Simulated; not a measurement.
## Band gap of SiO2 (I-42d) from density functionals to GW

What gap does each level of theory give for SiO2 (I-42d), and in what time?

Method: density functionals, hybrids and G0W0, plane waves, PAW.

### Step 1. Starting point

It takes space group I-42d (No. 122, tetragonal). The conventional cell has a = 4.748 Å, b = 4.748 Å, c = 7.488 Å, α = 90.00°, β = 90.00°, γ = 90.00°. Nearest to Si lie 4 O at 1.62 Å. Nearest to O lie 2 Si at 1.62 Å. Farther neighbours and most contacts between anions are not listed.

The cell and positions come from the Crystallography Open Database and are kept as given unless a step says otherwise.

The logs state that the PAW files were generated under PBE.

### Step 2. LDA on the 8×8×8 mesh

Levels along a band path and on the mesh show where this functional puts the band edges.

This step: DFT, LDA, plane waves, PAW; PAW set soft_1.

The input, input.yaml:

```yaml
crystal:
  lattice:
    - [-2.37405, 2.37405, 3.744]
    - [2.37405, -2.37405, 3.744]
    - [2.37405, 2.37405, -3.744]
  atoms:
    - { symbol: Si, position: [0.0, 0.0, 0.0] }
    - { symbol: Si, position: [0.75, 0.25, 0.5] }
    - { symbol: O, position: [0.99838, 0.625, 0.87338] }
    - { symbol: O, position: [0.375, 0.24838, 0.37338] }
    - { symbol: O, position: [0.75162, 0.125, 0.12662] }
    - { symbol: O, position: [0.875, 0.00162, 0.62662] }
kpoints:
  mp_grid: { grid: [8, 8, 8] }
  band_path:
    path:
      - [[0.0, 0.0, 0.0], [0.0, 0.0, 0.5], [0.25, 0.25, 0.25], [0.0, 0.5, 0.0], [0.0, 0.0, 0.0], [0.5, 0.5, -0.5], [0.35051897, 0.64948103, -0.35051897]]
      - [[-0.35051897, 0.35051897, 0.35051897], [0.0, 0.0, 0.0]]
      - [[0.0, 0.0, 0.5], [-0.20103795, 0.20103795, 0.5]]
      - [[0.5, 0.5, -0.20103795], [0.5, 0.5, -0.5]]
    npoints: 10
hamiltonian:
  xc: lda
  pseudopotentials: { kind: paw, paw: { folder: soft_1 }, xc_functional: pbe }
scf:
  occupations: { method: fermi_dirac, width: 0.02 }
  n_extra_bands: 6
output:
  eigenvalues: true
  forces: true
  stress: true
  write_density: true
  write_potential: true
  elf: true
  volumetric_format: npy
```

Command:

```
$ dft run input.yaml --threads 3 --pin off --max-ram 92160MiB --backend cuda --events-out ev --progress --plain --runs-dir out --devices 1 --max-vram 13GiB
```

Numbers of over 12 decimals in the logs are rounded to 6 here.

Output:

```text
scf.n_extra_bands = 6 over 16 filled bands (N_el = 32.0): the run solves 22 bands
GPUs: using 1 of 1 available (devices: 1).
Engine: dft, x86_64-unknown-linux-gnu
Pseudopotentials: kind: paw
Pseudopotential: Si, paw, valence charge 4, recommended cutoff 420 eV (normal), soft_1/Si.paw
Pseudopotential: O, paw, valence charge 6, recommended cutoff 420 eV (normal), soft_1/O.paw
Functional definition: SPW92
  exchange = slater_x
  correlation = pw_c
device memory: the entry about to start is reckoned to put 2.3 GiB on a device that reports 52.0 GiB free (of which the cap on the GPU budget leaves the run 13.0 GiB)
GPU FFT provider: cuFFT
GPU libraries: cuBLAS 13.8.2, cuFFT 12.4.0, cuSOLVER 12.3.4
Crystal: 6 atoms, lattice volume = 84.406 Å³
Basis set: ecut = 420 eV, 1637 PW (Γ)
Bands: 22, of which v1, the nominal top of the filled ones, is band 16 counted from 1 (15 counted from 0)
Symmetry: 8 space group operations
Space group: I-42d (ITA 122), of the structure as read, at distance tolerance 4.4e-5 Å
k-points: 59 of 512 (time reversal used)
Non-local potential: Si, projectors of the file, l = 0: 2, l = 1: 2, l = 2: 1
Non-local potential: O, projectors of the file, l = 0: 2, l = 1: 2, l = 2: 1
PAW form: soft (Blöchl's): semilocal exchange-correlation on the pseudo side does not see the compensation charge
PAW frozen core: Si, regenerated for the run's functional, and the local potential with it (the file was generated under x = pbe(κ = 0.804, μ = 0.219515), c = pbe(β = 0.066725))
PAW frozen core: O, regenerated for the run's functional, and the local potential with it (the file was generated under x = pbe(κ = 0.804, μ = 0.219515), c = pbe(β = 0.066725))
PAW one-centre angular grid: Si, 110 points (default); XC on 64 Gauss nodes
PAW one-centre angular grid: O, 110 points (default); XC on 64 Gauss nodes
Initial density: superposition of atomic densities (chi_scale 0.1, normalization cell, long waves kept (reshape's long-wave potential 0.00 eV rms))
Initial wavefunctions: pseudopotential atomic-orbital guess
GPU buffer pool allocated for 46656 grid points (all kernels)
GPU transforms: local potential and band sums: pruned to the plane-wave sphere, on 36×36×36
Functional: x = slater, c = lda
SCF iter   1: F=—  HF=-3448.426932 eV  |F-HF|=—  |Δ(HF+E_count)|=         —  Δρ=1.17e-1  dr2=1.04e1  ethr=3.10e-3  ⟨swp⟩=7.0  Hψ=7738  notcnv=0
preconditioner: auto → none  [insulator: Δε(μ)=7.286 eV  Ē_g=17.688 eV  σ=0.020 eV  W_gap=1.00  n_scr=14 (ndim 8)  ℏωp=22.9 eV  f_vac=0.102  D(μ)=0.00/eV (n_scr^D=0)  ε∞_Penn≈2.7]
SCF iter   2: F=—  HF=-3445.784150 eV  |F-HF|=—  |Δ(HF+E_count)|=    2.64e0  Δρ=6.35e-2  dr2=1.51e0  ethr=3.10e-3  ⟨swp⟩=3.7  Hψ=3856  notcnv=0  defer=118
SCF iter   3: F=—  HF=-3445.360369 eV  |F-HF|=—  |Δ(HF+E_count)|=   4.24e-1  Δρ=1.88e-2  dr2=1.34e-1  ethr=3.10e-3  ⟨swp⟩=2.0  Hψ=2671  notcnv=0  defer=118
SCF iter   4: F=—  HF=-3445.348422 eV  |F-HF|=—  |Δ(HF+E_count)|=   1.19e-2  Δρ=1.30e-3  dr2=6.09e-4  ethr=4.19e-4  ⟨swp⟩=2.6  Hψ=2152  notcnv=0  defer=118
SCF iter   5: F=—  HF=-3445.348696 eV  |F-HF|=—  |Δ(HF+E_count)|=   2.74e-4  Δρ=2.41e-4  dr2=1.35e-5  ethr=1.90e-6  ⟨swp⟩=2.3  Hψ=1977  notcnv=0  defer=118
SCF iter   6: F=—  HF=-3445.348803 eV  |F-HF|=—  |Δ(HF+E_count)|=   1.07e-4  Δρ=2.91e-5  dr2=4.96e-7  ethr=4.20e-8  ⟨swp⟩=2.3  Hψ=2144  notcnv=0  defer=118
SCF iter   7: F=-3445.348803 eV  HF=-3445.348803 eV  |F-HF|=4.85e-10  |Δ(HF+E_count)|=   7.28e-8  Δρ=2.72e-6  dr2=2.31e-9  ethr=3.13e-10  ⟨swp⟩=17.9  Hψ=11753  notcnv=0
SCF 1 converged in 7 iterations: F = -3445.348803 eV  dr2 = 2.31e-9
[...]
device memory: the entry about to start is reckoned to put 2.5 GiB on a device that reports 52.2 GiB free (of which the cap on the GPU budget leaves the run 13.0 GiB)
NSCF: frozen V_eff on 94 k-points, pencils in batches of 32, up to order 100
SCF converged after 7 iterations
Free energy (F): -3445.348803 eV
Harris-Foulkes:  -3445.348803 eV  (|F-HF|=4.85e-10)
Internal energy: -3445.348803 eV  (E = F + TS)
E sigma→0 (E₀):  -3445.348803 eV
Fermi energy:    3.741378 eV
--- Per-component energies (eV) ---
  E_band       = -181.126402
  E_kinetic    = 771.675139
  E_local      = -2183.365020  (includes V_loc(G=0)·N_el)
  E_nonlocal   = 263.900131
  E_hartree    = 807.170828
  E_xc         = -394.813806
  E_vxc        = -459.938384  (∫ρ·V_xc dr)
  E_paw        = -1581.775573  (= ΣΔE_a)
  E_vpaw       = -187.744140  (= ΣTr[D̂ρ^β])
  E_aug_tail   = 0.003432  (compensation charges beyond the density's cutoff)
  E_ewald      = -1128.700283
  E_core_change = 0.556347  (= ΣΔE_core)
  E_smearing   = -0.000000  (= −TS)
  E_closure    = -0.000000  (closes the sum)
  Σ components = -3445.348803   (vs F -3445.348803, Δ=0.00e0)
--- Forces (eV/Å), atoms counted from 1 ---
  atom   1  Si     0.00000000    -0.00000000     0.00000000
  atom   2  Si     0.00000000     0.00000000     0.00000000
  atom   3  O     -0.00000000    -0.27696055    -0.00000000
  atom   4  O     -0.27696055     0.00000000     0.00000000
  atom   5  O     -0.00000000     0.27696055     0.00000000
  atom   6  O      0.27696055    -0.00000000    -0.00000000
  max |Σ_I F_I| component: 5.20e-18 eV/Å
--- Stress (GPa, compression-positive) ---
       -2.144052      -0.000000       0.000000
        0.000000      -2.144052       0.000000
        0.000000       0.000000      -4.165026
  P = ⅓ Tr σ = -2.8177 GPa (-28.177 kbar)
--- Band table (eV; the first three rows and the last of 59) ---
  k-point 0: bands = [... 12 lower, -0.5178, -0.2293, 0.8041, 0.8041, 6.6258, 9.2615, 11.8999, 11.8999, ... 2 higher]
  k-point 1: bands = [... 12 lower, -0.5430, -0.1215, 0.7743, 0.7780, 6.9972, 9.5097, 11.2836, 11.7856, ... 2 higher]
  k-point 2: bands = [... 12 lower, -0.4708, 0.0545, 0.7064, 0.7072, 7.9333, 10.1316, 10.7479, 11.3260, ... 2 higher]
  k-point 58: bands = [... 12 lower, -0.6973, -0.6973, 0.7012, 0.7012, 9.5984, 9.5984, 10.2797, 10.2797, ... 2 higher]
```

Elapsed: 14 s, on 1 × NVIDIA H100 80GB HBM3 (shared by 6 runs) with 3 threads of AMD EPYC 7R13 (Zen 3), shared host; peak memory 0.89 GiB.

Reading the cycles: dr2 is the Hartree energy of the density residual (eV), the measure of convergence; HF is the Harris–Foulkes estimate of the energy, which meets the free energy F at convergence.

This step gave:

- pressure: -2.818 GPa
- filled bands: 16
- gap: 5.822 eV
- valence top at: Γ
- conduction bottom at: Γ
- least direct gap: 5.822 eV

Over mesh and path the gap is 5.822 eV, direct, at k = Γ.

### Step 3. r2SCAN on the 8×8×8 mesh

r2SCAN is a meta-GGA: it depends on the kinetic-energy density as well as on the density and its gradient.

This step: DFT, r2SCAN, plane waves, PAW; PAW set soft_1.

The input, input.yaml:

```yaml
crystal:
  lattice:
    - [-2.37405, 2.37405, 3.744]
    - [2.37405, -2.37405, 3.744]
    - [2.37405, 2.37405, -3.744]
  atoms:
    - { symbol: Si, position: [0.0, 0.0, 0.0] }
    - { symbol: Si, position: [0.75, 0.25, 0.5] }
    - { symbol: O, position: [0.99838, 0.625, 0.87338] }
    - { symbol: O, position: [0.375, 0.24838, 0.37338] }
    - { symbol: O, position: [0.75162, 0.125, 0.12662] }
    - { symbol: O, position: [0.875, 0.00162, 0.62662] }
kpoints:
  mp_grid: { grid: [8, 8, 8] }
  band_path:
    path:
      - [0.0, 0.0, 0.0]
      - [0.0, 0.0, 0.5]
      - [0.25, 0.25, 0.25]
      - [0.0, 0.5, 0.0]
      - [0.5, 0.5, -0.5]
      - [0.35051897, 0.64948103, -0.35051897]
      - [-0.35051897, 0.35051897, 0.35051897]
      - [-0.20103795, 0.20103795, 0.5]
    npoints: 1
hamiltonian:
  xc: r2scan
  pseudopotentials: { kind: paw, paw: { folder: soft_1 } }
scf:
  occupations: { method: fixed }
  n_extra_bands: 6
output:
  eigenvalues: true
  forces: true
  stress: true
```

Output:

```text
[...]
GPUs: using 1 of 1 available (devices: 1).
[...]
GPU FFT provider: cuFFT
GPU libraries: cuBLAS 13.8.2, cuFFT 12.4.0, cuSOLVER 12.3.4
Crystal: 6 atoms, lattice volume = 84.406 Å³
Basis set: ecut = 500 eV, 2141 PW (Γ), exchange–correlation on 160×160×160 points (64 copies of the dense FFT grid, shifted against one another)
Bands: 22, of which v1, the nominal top of the filled ones, is band 16 counted from 1 (15 counted from 0)
Symmetry: 8 space group operations
[...]
k-points: 59 of 512 (time reversal used)
[...]
GPU buffer pool allocated for 64000 grid points (all kernels)
[...]
SCF iter   1: F=—  HF=-3562.487080 eV  |F-HF|=—  |Δ(HF+E_count)|=         —  Δρ=1.22e-1  dr2=1.16e1  dr2_τ=1.34e0  ethr=3.10e-3  ⟨swp⟩=5.0  Hψ=6445  notcnv=0  defer=181
[...]
atom   1  Si     0.00000000    -0.00000000     0.00000000
  atom   2  Si     0.00000000     0.00000000     0.00000000
  atom   3  O     -0.00000000    -0.18941703    -0.00000000
  atom   4  O     -0.18941703    -0.00000000     0.00000000
  atom   5  O     -0.00000000     0.18941703     0.00000000
  atom   6  O      0.18941703     0.00000000    -0.00000000
  max |Σ_I F_I| component: 2.39e-18 eV/Å
--- Stress (GPa, compression-positive) ---
       -0.606024      -0.000000       0.000000
       -0.000000      -0.606024       0.000000
        0.000000       0.000000      -2.649066
  P = ⅓ Tr σ = -1.2870 GPa (-12.870 kbar)
--- Band table (eV; the first three rows and the last of 59) ---
  k-point 0: bands = [... 12 lower, -0.6459, -0.3750, 0.6790, 0.6790, 7.3789, 10.2208, 13.0175, 13.0175, ... 2 higher]
  k-point 1: bands = [... 12 lower, -0.6660, -0.2592, 0.6484, 0.6519, 7.7565, 10.4794, 12.3981, 12.9220, ... 2 higher]
  k-point 2: bands = [... 12 lower, -0.5936, -0.0823, 0.5776, 0.5783, 8.7199, 11.1343, 11.8324, 12.3761, ... 2 higher]
  k-point 58: bands = [... 12 lower, -0.8473, -0.8473, 0.5725, 0.5725, 10.4593, 10.4593, 11.2491, 11.2491, ... 2 higher]
[key lines of the parts left out:]
SCF converged after 8 iterations
Free energy (F): -3560.118635 eV
Fermi energy:    0.679048 eV
```

Wall time 11 s (1 × NVIDIA H100 80GB HBM3 (shared by 6 runs) with 3 threads); peak memory 1 GiB.

Numbers from this step:

```
pressure             : -1.287 GPa
gap                  : 6.700 eV
valence top at       : Γ
conduction bottom at : Γ
least direct gap     : 6.700 eV
```

Over mesh and listed points the gap is 6.700 eV, direct, at k = Γ. r2SCAN against LDA: 6.700 − 5.822 = +0.878 eV. The runs also differ in plane-wave cutoff (420 eV and 500 eV), so how much of this comes from the functional alone is not known.

### Step 4. HSE06 on the 4×4×4 mesh

HSE06 mixes in a quarter of exact exchange at short range.

This step: DFT, HSE06, plane waves, PAW; PAW set soft_1.

input.yaml: that of step 3 with these lines changed.

```diff
@@ -13,3 +13,3 @@
 kpoints:
-  mp_grid: { grid: [8, 8, 8] }
+  mp_grid: { grid: [4, 4, 4] }
   band_path:
@@ -26,3 +26,3 @@
 hamiltonian:
-  xc: r2scan
+  xc: hse06
   pseudopotentials: { kind: paw, paw: { folder: soft_1 } }
@@ -33,3 +33 @@
   eigenvalues: true
-  forces: true
-  stress: true
```

Output:

```text
[...]
GPUs: using 1 of 1 available (devices: 1).
[...]
davidson cushion auto → on  (no smearing: the cushion is to keep the highest requested band from converging to the state above it; pin scf.eigensolver.cushion to override)
[...]
GPU FFT provider: cuFFT
GPU libraries: cuBLAS 13.8.2, cuFFT 12.4.0, cuSOLVER 12.3.4
Crystal: 6 atoms, lattice volume = 84.406 Å³
Basis set: ecut = 420 eV, 1637 PW (Γ)
[...]
Fermi energy:    -0.207636 eV
[...]
--- Band table (eV; the first three rows and the last of 13) ---
  k-point 0: bands = [... 12 lower, -1.5397, -1.3154, -0.2076, -0.2076, 7.6670, 10.4545, 13.2802, 13.2802, ... 2 higher]
  k-point 1: bands = [... 12 lower, -1.5112, -0.9839, -0.3121, -0.3076, 9.0218, 11.3758, 12.0539, 12.6293, ... 2 higher]
  k-point 2: bands = [... 12 lower, -0.9854, -0.9854, -0.4450, -0.4450, 11.2558, 11.2558, 12.0548, 12.0548, ... 2 higher]
  k-point 12: bands = [... 12 lower, -1.8007, -1.8007, -0.3144, -0.3144, 10.7691, 10.7691, 11.5184, 11.5184, ... 2 higher]
[key lines of the parts left out:]
Free energy (F): -3548.824978 eV
```

Wall time 23 s (1 × NVIDIA H100 80GB HBM3 (shared by 6 runs) with 3 threads); peak memory 1.2 GiB.

Numbers from this step:

* gap: 7.875 eV
* valence top at: Γ
* conduction bottom at: Γ
* least direct gap: 7.875 eV
* exact-exchange fraction: 0.25

Over mesh and listed points the gap is 7.875 eV, direct, at k = Γ. HSE06 against LDA: 7.875 − 5.822 = +2.053 eV. The runs also differ in mesh (8×8×8 and 4×4×4), so how much of this comes from the functional alone is not known.

### Step 5. PBE0 on the 4×4×4 mesh

PBE0 mixes in a quarter of exact exchange at all distances.

This step: DFT, PBE0, plane waves, PAW; PAW set soft_1.

input.yaml: that of step 4 with these lines changed.

```diff
@@ -26,3 +26,3 @@
 hamiltonian:
-  xc: hse06
+  xc: pbe0
   pseudopotentials: { kind: paw, paw: { folder: soft_1 } }
```

Output:

```text
[...]
GPUs: using 1 of 1 available (devices: 1).
[...]
GPU FFT provider: cuFFT
GPU libraries: cuBLAS 13.8.2, cuFFT 12.4.0, cuSOLVER 12.3.4
Crystal: 6 atoms, lattice volume = 84.406 Å³
Basis set: ecut = 420 eV, 1637 PW (Γ)
Bands: 22, of which v1, the nominal top of the filled ones, is band 16 counted from 1 (15 counted from 0)
Symmetry: 8 space group operations
[...]
k-points: 13 of 64 (time reversal used)
[...]
Fermi energy:    -0.615606 eV
[...]
--- Band table (eV; the first three rows and the last of 13) ---
  k-point 0: bands = [... 12 lower, -1.9470, -1.7281, -0.6156, -0.6156, 8.0287, 10.8291, 13.6640, 13.6640, ... 2 higher]
  k-point 1: bands = [... 12 lower, -1.9222, -1.3929, -0.7201, -0.7152, 9.3923, 11.7542, 12.4352, 13.0101, ... 2 higher]
  k-point 2: bands = [... 12 lower, -1.3957, -1.3957, -0.8517, -0.8517, 11.6332, 11.6332, 12.4379, 12.4379, ... 2 higher]
  k-point 12: bands = [... 12 lower, -2.2132, -2.2132, -0.7215, -0.7215, 11.1448, 11.1448, 11.8986, 11.8986, ... 2 higher]
[key lines of the parts left out:]
Free energy (F): -3549.526119 eV
```

Run time: 16 s. Hardware: 1 × NVIDIA H100 80GB HBM3 (shared by 6 runs) with 3 threads; peak memory 1.2 GiB; 19 s of CPU time.

This step gave:

```yaml
gap: 8.644 eV
valence_top_at: Γ
conduction_bottom_at: Γ
least_direct_gap: 8.644 eV
exact_exchange_fraction: 0.25
```

Over mesh and listed points the gap is 8.644 eV, direct, at k = Γ. PBE0 against HSE06: 8.644 − 7.875 = +0.769 eV, with the same mesh, files and cutoff, and both edges at the same k points.

### Step 6. G0W0@LDA, 6×6×6 mesh, 668 empty bands, screening to 230 eV, PAW set soft_1 files

G0W0 replaces the xc potential by a self-energy built once from the orbitals of the start. Levels are corrected in the window of bands that the input names, at points of the mesh.

This step: G0W0 on LDA, plane waves, PAW; PAW set soft_1.

The input, input.yaml:

```yaml
crystal:
  lattice:
    - [-2.37405, 2.37405, 3.744]
    - [2.37405, -2.37405, 3.744]
    - [2.37405, 2.37405, -3.744]
  atoms:
    - { symbol: Si, position: [0.0, 0.0, 0.0] }
    - { symbol: Si, position: [0.75, 0.25, 0.5] }
    - { symbol: O, position: [0.99838, 0.625, 0.87338] }
    - { symbol: O, position: [0.375, 0.24838, 0.37338] }
    - { symbol: O, position: [0.75162, 0.125, 0.12662] }
    - { symbol: O, position: [0.875, 0.00162, 0.62662] }
kpoints:
  mp_grid: { grid: [6, 6, 6] }
hamiltonian:
  xc: lda
  pseudopotentials: { kind: paw, paw: { folder: soft_1 }, xc_functional: pbe }
scf:
  occupations: { method: fixed }
gw:
  n_empty_bands: 668
  ecut_chi: 230.0
  qp_bands: [v2, c2]
  qp_kpoints: band_edges
  screening: { model: contour_deformation }
```

Output:

```text
GPUs: using 1 of 1 available (devices: 1).
[...]
GPU FFT provider: cuFFT
GPU libraries: cuBLAS 13.8.2, cuFFT 12.4.0, cuSOLVER 12.3.4
Crystal: 6 atoms, lattice volume = 84.406 Å³
Basis set: ecut = 420 eV, 1637 PW (Γ)
Bands: 22, of which v1, the nominal top of the filled ones, is band 16 counted from 1 (15 counted from 0)
Symmetry: 8 space group operations
[...]
k-points: 30 of 216 (time reversal used)
[...]
1    18      9.6885    -5.8470    -3.9952   -11.6163  0.8595    11.4826    11.4626  root
[...]
29    15      0.7012   -26.4322     3.8967   -20.6274  0.7985    -1.2397    -1.2069  root
    29    16      0.7012   -26.4322     3.8967   -20.6274  0.7985    -1.2397    -1.2069  root
    29    17      9.5984    -7.4282    -3.6466   -12.7363  0.8536    11.2776    11.2599  root
    29    18      9.5984    -7.4282    -3.6466   -12.7363  0.8536    11.2776    11.2599  root
[key lines of the parts left out:]
SCF converged after 7 iterations
Free energy (F): -3445.348801 eV
Fermi energy:    0.804123 eV
```

Run time: 5.3 min. Hardware: 1 × NVIDIA H100 80GB HBM3 (shared by 6 runs) with 3 threads; peak memory 4.3 GiB; 8.6 min of CPU time.

Numbers from this step:

| Item | Value |
| --- | --- |
| bands summed | 684 |
| RPA ε∞ on this mesh (eigenvalues) | 2.239, 2.239, 2.296 |
| plane waves in the screening matrix | 657 |
| G0W0 gap over the corrected points | 9.151 eV |
| k of the valence top | 0, 0, 0 |
| k of the conduction bottom | 0, 0, 0 |
| starting gap on the mesh | 5.822 eV |
| Z at the valence top | 0.7989 |
| Z at the conduction bottom | 0.8668 |
| least direct G0W0 gap over the corrected points | 9.151 eV |

Over all 30 irreducible mesh points the G0W0 gap is 9.151 eV, direct, at k = Γ. The LDA gap of this run on the mesh is 5.822 eV. The two states that bound the G0W0 gap lie that far apart at the start, so the correction of the gap is 9.151 − 5.822 = +3.329 eV.

(Part 1 of 2 ends here.)

[Paths, hosts, dates, memory and timing lines, banners, echoed tables and standing remarks are left out of the program output.]

[Logs are printed without paths, hosts, clocks, repeated set-up lines and the standing remarks that a program may print on its own settings, such as how far it seeks lower states.]

[Runs of the session that timed out or met a known fault of the program may be left out.]

[Cells called generated may have been cut or substituted from an entry of the Crystallography Open Database or the Materials Project.]

[Hosts, paths, dates, database ids (printed as entryN), source tags and the programs' standing remarks are cut or masked in the printed files.]

[Where an RPA ε∞ is given, it is that of the G0W0 mesh and is not shown converged in it. Names of k-points follow the symmetry that the program found, which can be lower than the space group named. Band edges on a path are those of the sampled points; other points can move an edge, and change direct to indirect where valleys lie close.]

[Hybrid gaps are those of their k-mesh and are not shown converged in it.]
